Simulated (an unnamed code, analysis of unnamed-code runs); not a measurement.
## Charge state +1 of La_Li in Li2ZnCl4 (Fd-3m)

One charge state (+1) of a substitutional impurity in Li2ZnCl4 (Fd-3m), run in a cell of 56 host atoms with 1 Li taken out and 1 La put in.

Calculated with the unnamed code; plane-wave PAW DFT, PBEsol; relaxation and single points of a defect supercell at fixed charge in a uniform background.

## (1) The structure

The cell holds 56 atoms: 15 Li, 1 La, 8 Zn and 32 Cl. Its edges and angles: a = 10.232 Å, b = 10.232 Å, c = 10.232 Å, α = 90.0°, β = 90.0°, γ = 90.0°. It derives from Li2ZnCl4 (space group Fd-3m). Nearest the centre at fractional (0.625, 0.625, 0.625): La12 at 0.00 Å, Cl26 at 2.52 Å, Cl51 at 2.52 Å, Cl48 at 2.52 Å, Cl56 at 2.52 Å, Cl40 at 2.52 Å, Cl44 at 2.52 Å, Li1 at 3.62 Å. The cell carries charge +1.

Known beforehand: the electronic dielectric constant, 3.24, and the static one, 8.04, from a response run on this crystal (DFPT, PBEsol) at that run's own cell.

The cell's shortest repeat is 10.2 Å.

The run is spin-polarised, with the moment locked to 1 μB.

## (2) Geometry, PBEsol

Random displacements of about 0.05 Å break the site symmetry at the start, so that the relaxation can reach a distorted minimum if there is one. Forces are taken at the zone centre alone. The cell holds 1 electron fewer than the neutral one, with a uniform background that keeps it neutral on the whole. The electron count is odd, so at least one spin is unpaired; this run locks the moment at 1 μB.

Input file qp1_M1.relax_smeared/input.yaml:

```yaml
crystal:
  lattice:
    - [10.23227833, 0.0, 0.0]
    - [0.0, 10.23227833, 0.0]
    - [0.0, 0.0, 10.23227833]
  atoms:
    - { symbol: Li, position: [0.375, 0.375, 0.625] }
    - { symbol: Li, position: [0.375, 0.875, 0.125] }
    - { symbol: Li, position: [0.875, 0.375, 0.125] }
    - { symbol: Li, position: [0.875, 0.875, 0.625] }
    - { symbol: Li, position: [0.375, 0.125, 0.875] }
    - { symbol: Li, position: [0.375, 0.625, 0.375] }
    - { symbol: Li, position: [0.875, 0.125, 0.375] }
    - { symbol: Li, position: [0.875, 0.625, 0.875] }
    - { symbol: Li, position: [0.125, 0.125, 0.625] }
    - { symbol: Li, position: [0.125, 0.625, 0.125] }
    - { symbol: Li, position: [0.625, 0.125, 0.125] }
    - { symbol: Li, position: [0.625, 0.625, 0.625] }
    - { symbol: Li, position: [0.125, 0.375, 0.875] }
    - { symbol: Li, position: [0.125, 0.875, 0.375] }
    - { symbol: Li, position: [0.625, 0.375, 0.375] }
    - { symbol: Li, position: [0.625, 0.875, 0.875] }
    - { symbol: Zn, position: [0.0, 0.0, 0.0] }
    - { symbol: Zn, position: [0.0, 0.5, 0.5] }
    - { symbol: Zn, position: [0.5, 0.0, 0.5] }
    - { symbol: Zn, position: [0.5, 0.5, 0.0] }
    - { symbol: Zn, position: [0.25, 0.25, 0.25] }
    - { symbol: Zn, position: [0.25, 0.75, 0.75] }
    - { symbol: Zn, position: [0.75, 0.25, 0.75] }
    - { symbol: Zn, position: [0.75, 0.75, 0.25] }
    - { symbol: Cl, position: [0.37837204, 0.12162796, 0.12162796] }
    - { symbol: Cl, position: [0.37837204, 0.62162796, 0.62162796] }
    - { symbol: Cl, position: [0.87837204, 0.12162796, 0.62162796] }
    - { symbol: Cl, position: [0.87837204, 0.62162796, 0.12162796] }
    - { symbol: Cl, position: [0.37162796, 0.37162796, 0.87162796] }
    - { symbol: Cl, position: [0.37162796, 0.87162796, 0.37162796] }
    - { symbol: Cl, position: [0.87162796, 0.37162796, 0.37162796] }
    - { symbol: Cl, position: [0.87162796, 0.87162796, 0.87162796] }
    - { symbol: Cl, position: [0.37837204, 0.37837204, 0.37837204] }
    - { symbol: Cl, position: [0.37837204, 0.87837204, 0.87837204] }
    - { symbol: Cl, position: [0.87837204, 0.37837204, 0.87837204] }
    - { symbol: Cl, position: [0.87837204, 0.87837204, 0.37837204] }
    - { symbol: Cl, position: [0.37162796, 0.12837204, 0.62837204] }
    - { symbol: Cl, position: [0.37162796, 0.62837204, 0.12837204] }
    - { symbol: Cl, position: [0.87162796, 0.12837204, 0.12837204] }
    - { symbol: Cl, position: [0.87162796, 0.62837204, 0.62837204] }
    - { symbol: Cl, position: [0.12837204, 0.37162796, 0.62837204] }
    - { symbol: Cl, position: [0.12837204, 0.87162796, 0.12837204] }
    - { symbol: Cl, position: [0.62837204, 0.37162796, 0.12837204] }
    - { symbol: Cl, position: [0.62837204, 0.87162796, 0.62837204] }
    - { symbol: Cl, position: [0.12837204, 0.12837204, 0.87162796] }
    - { symbol: Cl, position: [0.12837204, 0.62837204, 0.37162796] }
    - { symbol: Cl, position: [0.62837204, 0.12837204, 0.37162796] }
    - { symbol: Cl, position: [0.62837204, 0.62837204, 0.87162796] }
    - { symbol: Cl, position: [0.12162796, 0.37837204, 0.12162796] }
    - { symbol: Cl, position: [0.12162796, 0.87837204, 0.62162796] }
    - { symbol: Cl, position: [0.62162796, 0.37837204, 0.62162796] }
    - { symbol: Cl, position: [0.62162796, 0.87837204, 0.12162796] }
    - { symbol: Cl, position: [0.12162796, 0.12162796, 0.37837204] }
    - { symbol: Cl, position: [0.12162796, 0.62162796, 0.87837204] }
    - { symbol: Cl, position: [0.62162796, 0.12162796, 0.87837204] }
    - { symbol: Cl, position: [0.62162796, 0.62162796, 0.37837204] }
  supercell: [1, 1, 1]
  defects: [{ substitution: { at: 11, symbol: La } }]
total_charge: 1
basis:
  ecutwfc: 420
  xc_grid: 2
hamiltonian:
  xc: pbesol
  pseudopotentials: { kind: paw, paw: { folder: soft_1 }, xc_functional: pbe }
kpoints:
  mp_grid: { grid: [1, 1, 1] }
magnetization:
  spin_polarized: true
  initial_magnetization: 1
  spin_locking: { lock_magnetization: hard }
scf:
  occupations: { method: fermi_dirac, width: 0.01 }
  max_iter: 80
output:
  forces: true
  charged_corrections: { epsilon: 3.24, static_epsilon: 8.04 }
relax:
  f_tol: 0.01
  max_steps: 80
  random_displacement: { amplitude: 0.05, seed: 8428 }
checkpoint:
  write: "../qp1_M1.relax_smeared.run"
  compress: false
  write_wavefunctions: true
  write_every: 100000
```

On the command line:

```sh
dft run input.yaml --threads 4 --pin off --max-ram 7536MiB --backend cpu --events-out ev --progress --plain --runs-dir out
```

Numbers of over 12 decimals in the logs are rounded to 6 here.

The log of the run:

```text
[... repeated set-up lines and file paths are left out, and long positions are rounded to six places ...]
Warning: where an SCF of this run starts from atoms to list the orders of its open shells, La (site 11, from 0) starts with 0.12 μB on its 4f shell, in the place of the 0.02 μB that the deck gives it: an open f shell starts with all that it can hold by Hund's [...]
Engine: dft, aarch64-unknown-linux-gnu
Pseudopotentials: kind: paw
Pseudopotential: Li, paw, valence charge 3, recommended cutoff 420 eV (normal), soft_1/Li.paw
Pseudopotential: La, paw, valence charge 11, recommended cutoff 420 eV (normal), soft_1/La.paw
Pseudopotential: Zn, paw, valence charge 12, recommended cutoff 420 eV (normal), soft_1/Zn.paw
Pseudopotential: Cl, paw, valence charge 7, recommended cutoff 420 eV (normal), soft_1/Cl.paw
Functional definition: PBEsol
  exchange = pbesol_x
  correlation = pbesol_c
Crystal: 56 atoms, lattice volume = 1071.315 Å³
Basis set: ecut = 420 eV, 20863 PW (Γ), exchange–correlation on 144×144×144 points (8 copies of the dense FFT grid, shifted against one another)
Bands: 244, of which v1, the nominal top of the filled ones, is band 188 counted from 1 (187 counted from 0)
Symmetry: 1 space group operations
k-points: 1
Non-local potential: Li, projectors of the file, l = 0: 3, l = 1: 2, l = 2: 1
Non-local potential: La, projectors of the file, l = 0: 3, l = 1: 2, l = 2: 2, l = 3: 3
Non-local potential: Zn, projectors of the file, l = 0: 2, l = 1: 2, l = 2: 3, l = 3: 1
Non-local potential: Cl, projectors of the file, l = 0: 2, l = 1: 2, l = 2: 1
PAW form: soft (Blöchl's): semilocal exchange-correlation on the pseudo side does not see the compensation charge
PAW frozen core: La, regenerated for the run's functional, and the local potential with it (the file was generated under x = pbe(κ = 0.804, μ = 0.219515), c = pbe(β = 0.066725))
PAW frozen core: Zn, regenerated for the run's functional, and the local potential with it (the file was generated under x = pbe(κ = 0.804, μ = 0.219515), c = pbe(β = 0.066725))
PAW frozen core: Cl, regenerated for the run's functional, and the local potential with it (the file was generated under x = pbe(κ = 0.804, μ = 0.219515), c = pbe(β = 0.066725))
PAW one-centre angular grid: Li, 110 points (default); XC on 64 Gauss nodes
PAW one-centre angular grid: La, 590 points (default); XC on 64 Gauss nodes
PAW one-centre angular grid: Zn, 590 points (default); XC on 64 Gauss nodes
PAW one-centre angular grid: Cl, 110 points (default); XC on 64 Gauss nodes
Initial density: superposition of atomic densities (chi_scale 0.1, normalization cell, long waves kept (reshape's long-wave potential 0.25 eV rms))
Starting moments: Σ|m| = 1 μB on 56 of 56 sites
Initial wavefunctions: pseudopotential atomic-orbital guess
Functional: x = pbesol(κ = 0.804, μ = 0.123457), c = pbesol(β = 0.046)
SCF iter   1: F=—  HF=-69529.673462 eV  |F-HF|=—  |Δ(HF+E_count)|=         —  Δρ=1.52e-1 (↑1.51e-1 ↓1.52e-1)  dr2=1.91e3  dr2_m=5.16e-2  M=1.000 μB ∫|m|=1.870 μB  β_m=0.30  ethr=3.10e-3  ⟨swp⟩=8.0  Hψ=2458  notcnv=0  defer=58
preconditioner: auto → Kerker (q_TF=auto, 2.290 Å⁻¹)  [metal: Δε(μ)=0.004 eV  Ē_g=12.459 eV  σ=0.010 eV  W_gap=0.11  n_scr=202 (ndim 8)  ℏωp=21.0 eV  f_vac=0.000  D(μ)=216.17/eV (n_scr^D=3910)]
spin=Collinear: Kerker preconditioning applied to the charge; magnetization (m = ρ↑ − ρ↓) channel mixes plain (no charge-response kernel on spin).
SCF iter   2: F=—  HF=-69510.469535 eV  |F-HF|=—  |Δ(HF+E_count)|=    1.92e1  Δρ=4.33e-2 (↑4.33e-2 ↓4.17e-2)  dr2=7.17e1  dr2_m=2.34e-2  M=1.000 μB ∫|m|=1.018 μB  β_m=0.27  ethr=3.10e-3  ⟨swp⟩=8.0  Hψ=1702  notcnv=0  defer=90
SCF iter   3: F=—  HF=-69500.302447 eV  |F-HF|=—  |Δ(HF+E_count)|=    1.02e1  Δρ=3.20e-2 (↑3.20e-2 ↓3.07e-2)  dr2=4.22e1  dr2_m=1.43e-2  M=1.000 μB ∫|m|=1.019 μB  β_m=0.64  ethr=3.10e-3  ⟨swp⟩=3.0  Hψ=935  notcnv=0  defer=98
SCF iter   4: F=—  HF=-69491.119254 eV  |F-HF|=—  |Δ(HF+E_count)|=    9.18e0  Δρ=1.24e-2 (↑1.24e-2 ↓1.20e-2)  dr2=1.07e1  dr2_m=1.50e-3  M=1.000 μB ∫|m|=1.049 μB  β_m=0.66  ethr=3.10e-3  ⟨swp⟩=4.0  Hψ=1222  notcnv=0  defer=98
SCF iter   5: F=—  HF=-69489.859705 eV  |F-HF|=—  |Δ(HF+E_count)|=    1.26e0  Δρ=9.44e-3 (↑9.44e-3 ↓9.20e-3)  dr2=6.32e0  dr2_m=7.25e-4  M=1.000 μB ∫|m|=1.064 μB  β_m=0.70  ethr=2.86e-3  ⟨swp⟩=2.0  Hψ=885  notcnv=0  defer=98
SCF iter   6: F=—  HF=-69488.816744 eV  |F-HF|=—  |Δ(HF+E_count)|=    1.04e0  Δρ=6.36e-3 (↑6.36e-3 ↓6.28e-3)  dr2=3.18e0  dr2_m=4.29e-4  M=1.000 μB ∫|m|=1.079 μB  β_m=0.72  ethr=1.68e-3  ⟨swp⟩=4.0  Hψ=862  notcnv=0  defer=98
SCF iter   7: F=—  HF=-69488.188539 eV  |F-HF|=—  |Δ(HF+E_count)|=         —  Δρ=4.55e-3 (↑4.55e-3 ↓4.50e-3)  dr2=1.61e0  dr2_m=4.23e-4  M=1.000 μB ∫|m|=1.086 μB  β_m=0.72  ethr=8.47e-4  ⟨swp⟩=5.0  Hψ=1226  notcnv=0  defer=98
SCF iter   8: F=—  HF=-69487.924222 eV  |F-HF|=—  |Δ(HF+E_count)|=   2.64e-1  Δρ=3.47e-3 (↑3.47e-3 ↓3.44e-3)  dr2=9.38e-1  dr2_m=3.29e-4  M=1.000 μB ∫|m|=1.089 μB  β_m=0.30  ethr=4.30e-4  ⟨swp⟩=3.0  Hψ=852  notcnv=0  defer=98
SCF iter   9: F=—  HF=-69487.736087 eV  |F-HF|=—  |Δ(HF+E_count)|=   1.88e-1  Δρ=2.48e-3 (↑2.48e-3 ↓2.43e-3)  dr2=4.43e-1  dr2_m=3.48e-4  M=1.000 μB ∫|m|=1.089 μB  β_m=0.13  ethr=2.50e-4  ⟨swp⟩=3.5  Hψ=860  notcnv=0  defer=98
SCF iter  10: F=—  HF=-69487.598870 eV  |F-HF|=—  |Δ(HF+E_count)|=   1.37e-1  Δρ=1.05e-3 (↑1.05e-3 ↓1.02e-3)  dr2=6.61e-2  dr2_m=4.30e-4  M=1.000 μB ∫|m|=1.092 μB  β_m=0.77  ethr=1.18e-4  ⟨swp⟩=5.0  Hψ=1157  notcnv=0  defer=102
SCF iter  11: F=—  HF=-69487.578411 eV  |F-HF|=—  |Δ(HF+E_count)|=   2.05e-2  Δρ=3.07e-4 (↑3.07e-4 ↓2.28e-4)  dr2=2.56e-3  dr2_m=1.22e-4  M=1.000 μB ∫|m|=1.094 μB  β_m=0.83  ethr=1.76e-5  ⟨swp⟩=6.0  Hψ=915  notcnv=0  defer=100
SCF iter  12: F=—  HF=-69487.578102 eV  |F-HF|=—  |Δ(HF+E_count)|=   3.08e-4  Δρ=8.33e-5 (↑8.33e-5 ↓8.25e-5)  dr2=2.58e-4  dr2_m=4.01e-6  M=1.000 μB ∫|m|=1.093 μB  β_m=0.87  ethr=6.84e-7  ⟨swp⟩=4.0  Hψ=857  notcnv=0  defer=100
SCF iter  13: F=—  HF=-69487.578085 eV  |F-HF|=—  |Δ(HF+E_count)|=   1.71e-5  Δρ=2.03e-5 (↑2.03e-5 ↓2.02e-5)  dr2=1.49e-5  dr2_m=1.15e-7  M=1.000 μB ∫|m|=1.093 μB  β_m=0.88  ethr=6.88e-8  ⟨swp⟩=2.0  Hψ=846  notcnv=0  defer=100
SCF iter  14: F=—  HF=-69487.578091 eV  |F-HF|=—  |Δ(HF+E_count)|=   5.81e-6  Δρ=2.13e-5 (↑2.13e-5 ↓2.10e-5)  dr2=1.04e-5  dr2_m=7.62e-9  M=1.000 μB ∫|m|=1.093 μB  β_m=0.67  ethr=3.96e-9  ⟨swp⟩=2.0  Hψ=833  notcnv=0  defer=100
SCF iter  15: F=-69487.578086 eV  HF=-69487.578086 eV  |F-HF|=1.28e-7  |Δ(HF+E_count)|=   4.86e-6  Δρ=2.63e-6 (↑2.63e-6 ↓2.61e-6)  dr2=3.19e-7  dr2_m=5.55e-9  M=1.000 μB ∫|m|=1.093 μB  ethr=6.67e-10  ⟨swp⟩=3.0  Hψ=1626  notcnv=0
SCF 1 converged in 15 iterations: F = -69487.578086 eV  dr2 = 3.19e-7
  greatest PAW one-centre occupation: 1.000 electrons in one spin orbital (limit 2), on the Li atom at site 0 (counted from 0), in its partial waves of l = 0
relax step   1: F+E_penalty+E_count = -69487.57808626 eV  Δ(F+E_penalty+E_count) = +0.000e0 eV  max|allowed force component| = 3.543e0 eV/Å  Δτ_max = 0.0000 Å  (15 SCF iters, dr2 threshold 2.50e-6 eV, accepted)
[... the SCF cycles and remarks between the steps are left out from here to the last step ...]
relax step   2: F+E_penalty+E_count = -69489.50625784 eV  Δ(F+E_penalty+E_count) = -1.928e0 eV  max|allowed force component| = 6.456e-1 eV/Å  Δτ_max = 0.1983 Å  (7 SCF iters, dr2 threshold 1.00e-4 eV, accepted)
relax step   3: F+E_penalty+E_count = -69489.94013804 eV  Δ(F+E_penalty+E_count) = -4.339e-1 eV  max|allowed force component| = 2.652e-1 eV/Å  Δτ_max = 0.1039 Å  (7 SCF iters, dr2 threshold 2.60e-5 eV, accepted)
relax step   4: F+E_penalty+E_count = -69490.03404000 eV  Δ(F+E_penalty+E_count) = -9.390e-2 eV  max|allowed force component| = 5.047e-2 eV/Å  Δτ_max = 0.1114 Å  (7 SCF iters, dr2 threshold 4.39e-6 eV, accepted)
relax step   5: F+E_penalty+E_count = -69490.04366461 eV  Δ(F+E_penalty+E_count) = -9.625e-3 eV  max|allowed force component| = 1.073e-2 eV/Å  Δτ_max = 0.0287 Å  (7 SCF iters, dr2 threshold 1.59e-7 eV, accepted)
SCF iter   1: F=—  HF=-69490.043542 eV  |F-HF|=—  |Δ(HF+E_count)|=         —  Δρ=2.63e-4 (↑2.42e-4 ↓2.63e-4)  dr2=1.55e-3  dr2_m=2.30e-6  M=1.000 μB ∫|m|=1.096 μB  β_m=0.65  ethr=3.72e-6  ⟨swp⟩=5.5  Hψ=1258  notcnv=0  defer=93
SCF iter   2: F=—  HF=-69490.044037 eV  |F-HF|=—  |Δ(HF+E_count)|=   4.96e-4  Δρ=9.84e-5 (↑8.99e-5 ↓9.84e-5)  dr2=1.89e-4  dr2_m=4.34e-7  M=1.000 μB ∫|m|=1.096 μB  β_m=0.64  ethr=4.13e-7  ⟨swp⟩=2.0  Hψ=756  notcnv=0  defer=93
SCF iter   3: F=—  HF=-69490.043996 eV  |F-HF|=—  |Δ(HF+E_count)|=   4.08e-5  Δρ=1.48e-5 (↑1.38e-5 ↓1.48e-5)  dr2=8.69e-6  dr2_m=1.86e-8  M=1.000 μB ∫|m|=1.096 μB  β_m=0.79  ethr=5.04e-8  ⟨swp⟩=2.0  Hψ=732  notcnv=0  defer=93
SCF iter   4: F=—  HF=-69490.043999 eV  |F-HF|=—  |Δ(HF+E_count)|=   2.77e-6  Δρ=1.41e-5 (↑1.41e-5 ↓1.40e-5)  dr2=4.65e-6  dr2_m=1.76e-9  M=1.000 μB ∫|m|=1.096 μB  β_m=0.64  ethr=2.32e-9  ⟨swp⟩=2.0  Hψ=762  notcnv=0  defer=93
SCF iter   5: F=—  HF=-69490.043997 eV  |F-HF|=—  |Δ(HF+E_count)|=   2.14e-6  Δρ=2.37e-6 (↑2.37e-6 ↓2.23e-6)  dr2=3.14e-7  dr2_m=6.28e-10  M=1.000 μB ∫|m|=1.096 μB  β_m=0.71  ethr=1.24e-9  ⟨swp⟩=2.0  Hψ=760  notcnv=0  defer=93
SCF iter   6: F=-69490.043997 eV  HF=-69490.043997 eV  |F-HF|=1.06e-8  |Δ(HF+E_count)|=   4.22e-9  Δρ=8.24e-7 (↑8.14e-7 ↓8.24e-7)  dr2=4.10e-8  dr2_m=1.40e-10  M=1.000 μB ∫|m|=1.096 μB  ethr=2.67e-11  ⟨swp⟩=2.0  Hψ=1728  notcnv=0
SCF 6 converged in 6 iterations: F = -69490.043997 eV  dr2 = 4.10e-8
relax step   6: F+E_penalty+E_count = -69490.04399712 eV  Δ(F+E_penalty+E_count) = -3.325e-4 eV  max|allowed force component| = 2.683e-3 eV/Å  Δτ_max = 0.0083 Å  (6 SCF iters, accepted)
NSCF: frozen V_eff on 1 k-points
the band table was solved once a step of the walk had ended and its energy, with any forces and stress, was formed, with the checks that follow a solve (2490 applications of the Hamiltonian). They found nothing against the state; [...]
SCF converged after 6 iterations
Stability checked in part: among states of this total moment the steps that led to this state did not find it unstable. No probe was made; neither looks for a lower state of another moment (fixed_total_moment; see scf.lower_state_search)
Magnetization: 1.0000 μB (188.0000 up, 187.0000 down)
Absolute magnetization: 1.1052 μB (∫|ρ↑−ρ↓|, with the PAW one-centre terms)
Spin contamination: 0.0009 ħ² per cell (⟨S²⟩ above its minimum at these occupations)
Per-site moments (μB) at R_I (Å): [(0.00207204, 0.992756), (0.00156899, 1.027066), (0.00156902, 1.027148), [... 53 left out ...]
Free energy (F): -69490.043997 eV
Harris-Foulkes:  -69490.043997 eV  (|F-HF|=1.06e-8)
Internal energy: -69490.043997 eV  (E = F + TS)
E sigma→0 (E₀):  -69490.043997 eV
Entropy (-TS):   -0.000000 eV (-0.000 meV/atom)
Fermi energy:    6.502630 (↑ 6.564274, ↓ 4.604847) eV
--- Per-component energies (eV) ---
  E_band       = -1992.455164
  E_kinetic    = 6500.133361
  E_local      = -28028.088204  (includes V_loc(G=0)·N_el)
  E_nonlocal   = 7399.690084
  E_hartree    = 10188.474667
  E_xc         = -4298.657315
  E_vxc        = -4438.709799  (∫ρ·V_xc dr)
  E_paw        = -41095.279812  (= ΣΔE_a)
  E_vpaw       = -3802.436054  (= ΣTr[D̂ρ^β])
  E_aug_tail   = 0.005316  (compensation charges beyond the density's cutoff)
  E_ewald      = -20165.379807
  E_core_change = 9.057713  (= ΣΔE_core)
  E_smearing   = -0.000000  (= −TS)
  E_closure    = 0.000000  (closes the sum)
  E_deformation_potential = 11.253824  (in the stress; not in F)
  Σ components = -69490.043997   (vs F -69490.043997, Δ=0.00e0)
--- Forces (eV/Å), atoms counted from 1 ---
  atom   1  Li    -0.00032302     0.00034876    -0.00128391
  atom   2  Li     0.00064715     0.00040220     0.00021082
  [... 3 atoms left out ...]
  atom   6  Li     0.00002193    -0.00041270     0.00088073
  [... 5 atoms left out ...]
  atom  12  La    -0.00070069     0.00030358    -0.00003751
  [... 2 atoms left out ...]
  atom  15  Li    -0.00073310     0.00017132    -0.00017659
  [... 10 atoms left out ...]
  atom  26  Cl     0.00099165    -0.00034873    -0.00032896
  [... 13 atoms left out ...]
  atom  40  Cl    -0.00136045     0.00053510     0.00033413
  [... 3 atoms left out ...]
  atom  44  Cl     0.00021055    -0.00023352     0.00035063
  [... 3 atoms left out ...]
  atom  48  Cl     0.00017031     0.00109262    -0.00061610
  [... 2 atoms left out ...]
  atom  51  Cl    -0.00000727     0.00000909    -0.00072151
  [... 4 atoms left out ...]
  atom  56  Cl    -0.00026645    -0.00075777     0.00078211
  max |Σ_I F_I| component: 2.44e-5 eV/Å
--- Charged-cell corrections in eV (Makov–Payne, q = +1.000 e, ε = 8.040) ---
  F (periodic)     = -69490.043997  (uncorrected; the corrections below are reported, never added to it)
  E_corr1          = +0.248312  (monopole, q²α_M/2εL)
  F Makov-Payne    = -69489.795685  (F + E_corr1; no measured alignment; for a localised charge, not one spread in a band: unchecked)
  no potential alignment in this run, which stands beside a crystal: run the host's input off dft write-host-input, and read the two finished runs by dft place-levels (neither reads a slab, a wire or a sheet, whose cell leaves a vacuum)
--- Band table (eV) ---
  k-point 0 ↑: bands = ["-40.2300", "-40.2299", "-40.2294", "-40.2292", [... 236 left out ...] "12.0646", "12.0647", "12.0931", "12.1125"]
  k-point 0 ↓: bands = ["-40.2274", "-40.2273", "-40.2268", "-40.2267", [... 236 left out ...] "12.0902", "12.0904", "12.1188", "12.1574"]
--- Relaxed structure (6 steps of the walk, 6 accepted, 0 SCFs on fresh bases) ---
  F+E_penalty+E_count = -69490.04399712 eV   max|allowed force component| = 2.683e-3 eV/Å
  atoms:
    - { symbol: Li, position: [0.363745, 0.362488, 0.618561] }
    - { symbol: Li, position: [0.372135, 0.877714, 0.125666] }
    [... 3 atoms left out ...]
    - { symbol: Li, position: [0.363690, 0.617089, 0.363727] }
    [... 5 atoms left out ...]
    - { symbol: La, position: [0.625636, 0.624376, 0.625595] }
    [... 2 atoms left out ...]
    - { symbol: Li, position: [0.618350, 0.362433, 0.363810] }
    [... 10 atoms left out ...]
    - { symbol: Cl, position: [0.356538, 0.620562, 0.621900] }
    [... 13 atoms left out ...]
    - { symbol: Cl, position: [0.894711, 0.628125, 0.629458] }
    [... 3 atoms left out ...]
    - { symbol: Cl, position: [0.629353, 0.893447, 0.629448] }
    [... 3 atoms left out ...]
    - { symbol: Cl, position: [0.629364, 0.628078, 0.894683] }
    [... 2 atoms left out ...]
    - { symbol: Cl, position: [0.621743, 0.355295, 0.621893] }
    [... 4 atoms left out ...]
    - { symbol: Cl, position: [0.621775, 0.620555, 0.356525] }
```

Wall time 1.7 min (4 threads of Arm Neoverse V1, shared host); peak memory 1.8 GiB.

Relaxation path:

| step | energy less that of the first step (eV) | largest force component (eV/Å) |
| --- | --- | --- |
| 1 | 0.0000 | 3.5429 |
| 2 | -1.9282 | 0.6456 |
| 3 | -2.3621 | 0.2652 |
| 4 | -2.4560 | 0.0505 |
| 5 | -2.4656 | 0.0107 |
| 6 | -2.4659 | 0.0027 |

The atoms that moved most (Å, from the sites as typed, ahead of the random displacement, the mean shift of all atoms taken out):

| atom | dx | dy | dz | length |
| --- | --- | --- | --- | --- |
| Cl40 | 0.230 | 0.004 | 0.004 | 0.230 |
| Cl56 | -0.004 | -0.004 | -0.230 | 0.230 |
| Cl44 | 0.004 | 0.230 | 0.004 | 0.230 |
| Cl51 | -0.005 | -0.229 | -0.004 | 0.229 |
| Cl26 | -0.229 | -0.004 | -0.004 | 0.229 |
| Cl48 | 0.004 | 0.004 | 0.229 | 0.229 |
| Zn19 | -0.116 | 0.110 | -0.116 | 0.198 |
| Zn24 | 0.116 | 0.116 | -0.110 | 0.197 |

The largest force component ends at 0.0027 eV/Å, within the tolerance of 0.01 eV/Å. The energy fell by 2.47 eV, counted from the randomly displaced start.

Neighbours of La12 at the end:

| atom | distance (Å) |
| --- | --- |
| Cl44 | 2.754 |
| Cl56 | 2.754 |
| Cl40 | 2.754 |
| Cl51 | 2.754 |
| Cl48 | 2.754 |
| Cl26 | 2.754 |
| Li4 | 3.790 |
| Li16 | 3.790 |
| Li15 | 3.790 |
| Li8 | 3.790 |
| Li1 | 3.790 |
| Li6 | 3.791 |

(Continued in part 2 of 2.)

[Logs are printed without paths, hosts, clocks, repeated set-up lines and the standing remarks that a program may print on its own settings, such as how far it seeks lower states.]

[Hosts, paths, dates, database ids (printed as entryN), source tags and the programs' standing remarks are cut or masked in the printed files.]

[A defect's name tells the site on which it was built; relaxed atoms can leave that site.]

[For some hosts the program warned that the k-mesh of the response run may be too coarse for force constants and the static dielectric constant; such warnings are not shown here.]
